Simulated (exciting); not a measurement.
## Electron–core-hole interaction in the Ba L₃ spectrum of Ba2ZrO4

Wanted: the near-edge spectrum and the bound core excitons at the Ba L₃ edge of Ba2ZrO4.

Program: exciting sodium. Level of theory: X-ray absorption, core-level Bethe-Salpeter equation, exchange and statically screened direct term, Tamm-Dancoff, all-electron LAPW+lo LDA. Results are calculated unless marked as measured.

### 1. The structure

Symmetry: I4/mmm, No. 139, tetragonal system. The conventional cell has a = 4.205 Å, b = 4.205 Å, c = 13.587 Å, α = 90.00°, β = 90.00°, γ = 90.00°. Nearest to Ba lie 9 O at 2.45 to 2.99 Å. Nearest to Zr lie 6 O at 2.10 to 2.34 Å. Nearest to O lie 2 Zr at 2.10 Å and 4 Ba at 2.91 Å. Nearest to O lie 1 Zr at 2.34 Å and 5 Ba at 2.45 to 2.99 Å. Farther neighbours and most contacts between anions are not listed.

As a file:

```cif
data_structure
_symmetry_space_group_name_H-M 'I4/mmm'
_symmetry_Int_Tables_number 139
_cell_length_a 4.2045
_cell_length_b 4.2045
_cell_length_c 13.5870
_cell_angle_alpha 90.000
_cell_angle_beta 90.000
_cell_angle_gamma 90.000
_cell_volume 240.19
loop_
_atom_site_label
_atom_site_type_symbol
_atom_site_symmetry_multiplicity
_atom_site_Wyckoff_symbol
_atom_site_fract_x
_atom_site_fract_y
_atom_site_fract_z
_atom_site_occupancy
Ba1 Ba 4 e 0.50000 0.50000 0.14760 1
Zr1 Zr 2 a 0.00000 0.00000 0.00000 1
O1 O 4 c 0.50000 0.00000 0.00000 1
O2 O 4 e 0.50000 0.50000 0.32800 1
```

Differences between curves are given as r.m.s. difference over r.m.s. height.

### 2. Ground state

The species files are the program's own, with muffin-tin radii set in the input.

Contents of input.xml:

```
<input>
  <title>Ba2ZrO4</title>
  <structure speciespath="." autormt="false" epslat="1.0e-5">
    <crystal>
      <basevect>-3.9726767448 3.9726767448 12.8378544253</basevect>
      <basevect>3.9726767448 -3.9726767448 12.8378544253</basevect>
      <basevect>3.9726767448 3.9726767448 -12.8378544253</basevect>
    </crystal>
    <species speciesfile="Ba.xml" rmt="2.457">
      <atom coord="0.6476000000 0.6476000000 0.0000000000"/>
      <atom coord="0.3524000000 0.3524000000 0.0000000000"/>
    </species>
    <species speciesfile="Zr.xml" rmt="2.234">
      <atom coord="0.0000000000 0.0000000000 0.0000000000"/>
    </species>
    <species speciesfile="O.xml" rmt="1.620">
      <atom coord="0.0000000000 0.5000000000 0.5000000000"/>
      <atom coord="0.5000000000 0.0000000000 0.5000000000"/>
      <atom coord="0.8280000000 0.8280000000 0.0000000000"/>
      <atom coord="0.1720000000 0.1720000000 0.0000000000"/>
    </species>
  </structure>
  <groundstate do="fromscratch" xctype="LDA_PW" ngridk="3 3 4" rgkmax="6.5" gmaxvr="14" nempty="8" swidth="0.001" maxscl="100" epsengy="1e-5"/>
</input>
```

Started as:

```bash
> OMP_NUM_THREADS=1 mpirun -n 4 exciting
```

Numbers of over 12 decimals in the logs are rounded to 6 here.

What it wrote:

```text
EXCITING SODIUM started
********************************************************************************
* Ground-state run starting from atomic densities                              *
********************************************************************************
+ Starting initialization                                                      +
[... lattice and species ...]
 Spin treatment                             :    spin-unpolarised
 Number of Bravais lattice symmetries       :      16
[...]
+ Self-consistent loop stopped                                                 +
 STATE.OUT is written
********************************************************************************
* Groundstate module stopped                                                   *
********************************************************************************
 Total time spent (seconds)                 :       171.16
- CAUTION! Warnings have been written in file WARNING.OUT !                    -
| EXCITING SODIUM stopped                                                      =
[key lines of the parts left out:]
Total energy                               :    -20161.33644365
Fermi energy                               :         0.26412606
```

Elapsed: 2.9 min, on 4 MPI ranks of Arm Neoverse V1, shared host.

The warnings file holds hints only, no warning.

The mesh shows a gap of 2.59 eV. Core levels (Dirac, from the valence top):

```tsv
atom	level	energy (eV)
Ba	2p3/2	-5148.6
Ba	3s1/2	-1231.1
Ba	3p1/2	-1088.8
Ba	3p3/2	-1015.1
Ba	3d3/2	-764.5
Ba	3d5/2	-748.8
Ba	4s1/2	-233.9
Ba	4p1/2	-182.1
Ba	4p3/2	-166.7
```

### 3. A richer basis for the empty states

Each species file gets more local orbitals, built from u and its energy derivative at 0.15 Ha and u at 0.9 Ha.

input.xml is that of step 2.

Contents of SPECIES.xml, added lines:

```
<lo l="L">  <!-- L = 0, 1, 2, and 3 from Cs on -->
  <wf matchingOrder="0" trialEnergy="0.1500" searchE="false"/>
  <wf matchingOrder="1" trialEnergy="0.1500" searchE="false"/>
  <wf matchingOrder="0" trialEnergy="0.9000" searchE="false"/>
</lo>
```

Started as:

```bash
> OMP_NUM_THREADS=1 mpirun -n 4 exciting
```

What it wrote:

```text
EXCITING SODIUM started
********************************************************************************
* Ground-state run starting from atomic densities                              *
********************************************************************************
+ Starting initialization                                                      +
[... lattice and species ...]
 Spin treatment                             :    spin-unpolarised
 Number of Bravais lattice symmetries       :      16
[...]
+ Self-consistent loop stopped                                                 +
 STATE.OUT is written
********************************************************************************
* Groundstate module stopped                                                   *
********************************************************************************
 Total time spent (seconds)                 :       161.73
- CAUTION! Warnings have been written in file WARNING.OUT !                    -
| EXCITING SODIUM stopped                                                      =
[key lines of the parts left out:]
Total energy                               :    -20161.33810781
Fermi energy                               :         0.26451072
```

It took 2.7 min on 4 MPI ranks.

Against the first ground state the total energy moves by -6 meV an atom and the gap by 0.00 eV.

### 4. Screening, kernels and BSE for Ba atom 1

The absorber has 1 O at 2.45 Å, 4 O at 2.91 Å and 4 O at 2.99 Å (9-fold, site symmetry 4mm).

input.xml, as its differences from that of step 3:

```diff
@@ -22,3 +22,19 @@
   </structure>
-  <groundstate do="fromscratch" xctype="LDA_PW" ngridk="3 3 4" rgkmax="6.5" gmaxvr="14" nempty="8" swidth="0.001" maxscl="100" epsengy="1e-5"/>
+  <groundstate do="skip" xctype="LDA_PW" ngridk="3 3 4" rgkmax="6.5" gmaxvr="14" nempty="8" swidth="0.001" maxscl="100" epsengy="1e-5"/>
+  <xs xstype="BSE" ngridk="2 2 3" ngridq="2 2 3" vkloff="0.097 0.273 0.493" rgkmax="6.5" nempty="74" gqmax="3" lmaxapwwf="5" lmaxemat="3" broad="0.06100" tevout="true">
+    <energywindow intv="188.860 190.477" points="439"/>
+    <screening screentype="full" nempty="103"/>
+    <BSE xas="true" xasspecies="1" xasatom="1" xasedge="L3" bsetype="singlet" nstlxas="1 70"/>
+    <qpointset>
+      <qpoint>0 0 0</qpoint>
+    </qpointset>
+    <plan>
+      <doonly task="xsgeneigvec"/>
+      <doonly task="writepmatxs"/>
+      <doonly task="scrgeneigvec"/>
+      <doonly task="scrwritepmat"/>
+      <doonly task="screen"/>
+      <doonly task="scrcoulint"/>
+    </plan>
+  </xs>
 </input>
```

Contents of input.xml for the exchange start (cutoff and plan only):

```
  gqmax="2"
  <plan>
    <doonly task="exccoulint"/>
  </plan>
```

Contents of input.xml for the last start (plan only):

```
  <plan>
    <doonly task="bse"/>
  </plan>
```

Started as:

```bash
> OMP_NUM_THREADS=1 mpirun -n 4 exciting
> OMP_NUM_THREADS=1 mpirun -n 4 exciting
> OMP_NUM_THREADS=4 exciting
```

What it wrote:

```text
| EXCITING SODIUM started for task xsgeneigvec ( 301)                          =
One-shot GS runs for BSE calculations
One-shot GS runs for k+qmt/2 grids
Info(xsgeneigvec): Generating eigenvectors for Q-point      1
Info(xsgeneigvec): Generation of eigenvectors finished
| EXCITING SODIUM started for task writepmatxs ( 320)                          =
Info(writepmatxs): Momentum matrix elements finished
| EXCITING SODIUM started for task scrgeneigvec ( 401)                         =
One-shot GS runs for BSE calculations
One-shot GS runs for k+qmt/2 grids
[...]
Info(setup_bse_block): Setting up RR part of hamiltonian
Info(setup_bse_block): Singlet spin state
Info(bse): Diagonalizing RR Hamiltonian (TDA)
Info(bse): Invoking Lapack routine ZHEEVR
      3360 eigen solutions found in the interval:
         i1=       1 i2=    3360
Info(bse): Writing excition energies and oscillator strengths to text file.
Info(makespectrum_dist): Making spectrum using formula for coupling with time reversed AR basis.
Info(makespectrum_dist): Using formalism for vanishing momentum transfer.
Info(writederived): Writing quantities derived from the macroscopic dielectric function.
Info(bselauncher): Spectrum finished for iqmt=  1
Info(bselauncher): All done for BSE type singlet
```

It took 21 min on 4 MPI ranks.

Wall time by task: xsgeneigvec 14 s, writepmatxs 10 s, scrgeneigvec 11 s, scrwritepmat 7.2 s, screen 4.9 min, scrcoulint 5 min, exccoulint 10 min, bse 20 s.

The Ba L₃ spectrum of Ba atom 1 (energy from the Kohn–Sham onset, core level to the lowest empty state found on the meshes used, 5151.14 eV; the ground-state mesh sets it, and the shifted mesh has its lowest transition 0.34 eV above it; Im ε scaled to the maximum of the singlet run; cut below the end of the band set):

```tsv
E (eV)	isotropic	ε ⊥ c	ε ∥ c
-11.0	0.03	0.03	0.03
-10.5	0.03	0.03	0.03
-10.0	0.03	0.03	0.03
-9.5	0.03	0.03	0.03
-9.0	0.04	0.04	0.04
-8.5	0.04	0.04	0.04
-8.0	0.04	0.04	0.04
-7.5	0.05	0.05	0.05
-7.0	0.05	0.06	0.05
-6.5	0.06	0.06	0.06
-6.0	0.07	0.07	0.07
-5.5	0.08	0.08	0.08
-5.0	0.09	0.09	0.09
-4.5	0.10	0.10	0.10
-4.0	0.12	0.12	0.11
-3.5	0.14	0.15	0.13
-3.0	0.17	0.18	0.16
-2.5	0.21	0.22	0.20
-2.0	0.27	0.28	0.25
-1.5	0.34	0.36	0.31
-1.0	0.45	0.46	0.41
-0.5	0.58	0.60	0.53
0.0	0.72	0.75	0.68
0.5	0.86	0.87	0.83
1.0	0.96	0.96	0.96
1.5	1.00	0.99	1.02
2.0	0.97	0.96	0.99
2.5	0.88	0.87	0.90
3.0	0.78	0.77	0.80
3.5	0.68	0.67	0.71
4.0	0.60	0.59	0.63
4.5	0.53	0.51	0.56
5.0	0.47	0.46	0.51
5.5	0.43	0.41	0.46
6.0	0.39	0.37	0.42
6.5	0.36	0.34	0.38
7.0	0.33	0.32	0.35
7.5	0.31	0.30	0.31
8.0	0.28	0.28	0.28
8.5	0.26	0.26	0.26
9.0	0.25	0.25	0.24
9.5	0.24	0.24	0.23
10.0	0.24	0.24	0.23
10.5	0.24	0.24	0.24
11.0	0.25	0.25	0.24
11.5	0.25	0.26	0.25
12.0	0.26	0.26	0.25
12.5	0.26	0.26	0.26
13.0	0.26	0.26	0.26
13.5	0.26	0.26	0.27
14.0	0.26	0.26	0.27
14.5	0.26	0.27	0.26
15.0	0.26	0.27	0.25
15.5	0.26	0.27	0.25
16.0	0.27	0.27	0.25
16.5	0.27	0.28	0.25
17.0	0.27	0.28	0.25
17.5	0.28	0.29	0.26
18.0	0.28	0.29	0.26
18.5	0.29	0.30	0.26
19.0	0.29	0.30	0.26
19.5	0.29	0.31	0.26
20.0	0.29	0.30	0.26
20.5	0.28	0.29	0.26
21.0	0.27	0.28	0.25
21.5	0.26	0.26	0.24
22.0	0.24	0.25	0.23
22.5	0.23	0.24	0.22
23.0	0.22	0.22	0.21
23.5	0.21	0.21	0.20
24.0	0.20	0.20	0.20
```

Maxima (height): 1.5 eV (1.00) and 19.3 eV (0.29).

The Hamiltonian has 3360 rows. The lowest groups of eigenvalues and the brightest ones, on the scale above (the program counts from the shifted mesh's onset, 0.34 eV higher). Core spinors bring spin-forbidden partners, so dark means forbidden by spin or by symmetry, and the shifted mesh splits states that symmetry would keep together:

```tsv
energy (eV)	states within 10 meV	relative strength
-5.364	4	1.5e-4
-5.343	5	1.5e-4
-5.331	3	dark
-5.238	4	5.2e-4
-5.227	4	1.8e-4
-5.193	4	1.8e-4
-0.263	4	0.082
0.163	4	1.00
1.060	4	0.38
1.096	4	0.33
1.208	8	0.46
1.278	4	0.33
1.496	8	0.36
2.003	4	0.34
```

### 5. Independent particles

input.xml, as its differences from that of step 4:

```diff
@@ -26,3 +26,3 @@
     <screening screentype="full" nempty="103"/>
-    <BSE xas="true" xasspecies="1" xasatom="1" xasedge="L3" bsetype="singlet" nstlxas="1 70"/>
+    <BSE xas="true" xasspecies="1" xasatom="1" xasedge="L3" bsetype="IP" nstlxas="1 70"/>
     <qpointset>
@@ -31,8 +31,3 @@
     <plan>
-      <doonly task="xsgeneigvec"/>
-      <doonly task="writepmatxs"/>
-      <doonly task="scrgeneigvec"/>
-      <doonly task="scrwritepmat"/>
-      <doonly task="screen"/>
-      <doonly task="scrcoulint"/>
+      <doonly task="bse"/>
     </plan>
```

Started as:

```bash
> OMP_NUM_THREADS=4 exciting
```

What it wrote:

```text
| EXCITING SODIUM started for task bse ( 445)                                  =
Info(bselauncher): Init time:    1.580777
Info(bselauncher): Setting up and diagonalizing BSE Hamiltonian.
Info(bselauncher): Using momentum transfer vectors from list :   1 to  1
Info(bselauncher): Distributing qmt-points over   1 processes.
Info(bselauncher): BSE type: IP
Info(bselauncher): Momentum transfer list index: iqmt=  1
Info(bselauncher): Momentum transfer: vqmtl=   0.000   0.000   0.000
Info(bse): Inspecting occupations...
Info(setranges_modxs): Number of non-reduced k-points:       12
[...]
highest unoccupied state: 108
  Opening gap with a scissor of:      0.000/H      0.000/eV
Info(select_transitions): Number of participating transitions:    3360
Info(bse): Selecting transitions...
Info(bse):bsegap (eV):  5151.481348
Info(bse): IP requested, nothing much to do
Info(bse): Writing excition energies and oscillator strengths to text file.
Info(makespectrum_dist): Making spectrum using formula for coupling with time reversed AR basis.
Info(makespectrum_dist): Using formalism for vanishing momentum transfer.
Info(writederived): Writing quantities derived from the macroscopic dielectric function.
Info(bselauncher): Spectrum finished for iqmt=  1
Info(bselauncher): All done for BSE type IP
```

Wall time 3 s (4 threads).

Maxima (height): 5.6 eV (0.74) and 21.5 eV (0.38). Against the singlet run the r.m.s. difference is 65 %. Moving the earlier curve by +4.0 eV leaves 21 %. The highest maximum lies at 5.6 eV (0.74), against 1.5 eV (1.00).

### 6. Exchange alone

input.xml, as its differences from that of step 5:

```diff
@@ -26,3 +26,3 @@
     <screening screentype="full" nempty="103"/>
-    <BSE xas="true" xasspecies="1" xasatom="1" xasedge="L3" bsetype="IP" nstlxas="1 70"/>
+    <BSE xas="true" xasspecies="1" xasatom="1" xasedge="L3" bsetype="RPA" nstlxas="1 70"/>
     <qpointset>
```

Started as:

```bash
> OMP_NUM_THREADS=4 exciting
```

What it wrote:

```text
| EXCITING SODIUM started for task bse ( 445)                                  =
Info(bselauncher): Init time:    1.584888
Info(bselauncher): Setting up and diagonalizing BSE Hamiltonian.
Info(bselauncher): Using momentum transfer vectors from list :   1 to  1
Info(bselauncher): Distributing qmt-points over   1 processes.
Info(bselauncher): BSE type: RPA
Info(bselauncher): Momentum transfer list index: iqmt=  1
Info(bselauncher): Momentum transfer: vqmtl=   0.000   0.000   0.000
Info(bse): Inspecting occupations...
Info(setranges_modxs): Number of non-reduced k-points:       12
[...]
Info(setup_bse_block): Setting up RR part of hamiltonian
Info(setup_bse_block): Using RPA approximation
Info(bse): Diagonalizing RR Hamiltonian (TDA)
Info(bse): Invoking Lapack routine ZHEEVR
      3360 eigen solutions found in the interval:
         i1=       1 i2=    3360
Info(bse): Writing excition energies and oscillator strengths to text file.
Info(makespectrum_dist): Making spectrum using formula for coupling with time reversed AR basis.
Info(makespectrum_dist): Using formalism for vanishing momentum transfer.
Info(writederived): Writing quantities derived from the macroscopic dielectric function.
Info(bselauncher): Spectrum finished for iqmt=  1
Info(bselauncher): All done for BSE type RPA
```

It took 21 s on 4 threads.

Maxima (height): 5.6 eV (0.74) and 21.5 eV (0.38). The spectrum is that of the independent-particle run within 1 %.

[end of part 1 of 2]

[Banner, clock and machine lines of the logs are left out without a mark of their own.]

[Logs are printed without paths, hosts, clocks, repeated set-up lines and the standing remarks that a program may print on its own settings, such as how far it seeks lower states.]

[Hosts, paths, dates, database ids (printed as entryN), source tags and the programs' standing remarks are cut or masked in the printed files.]
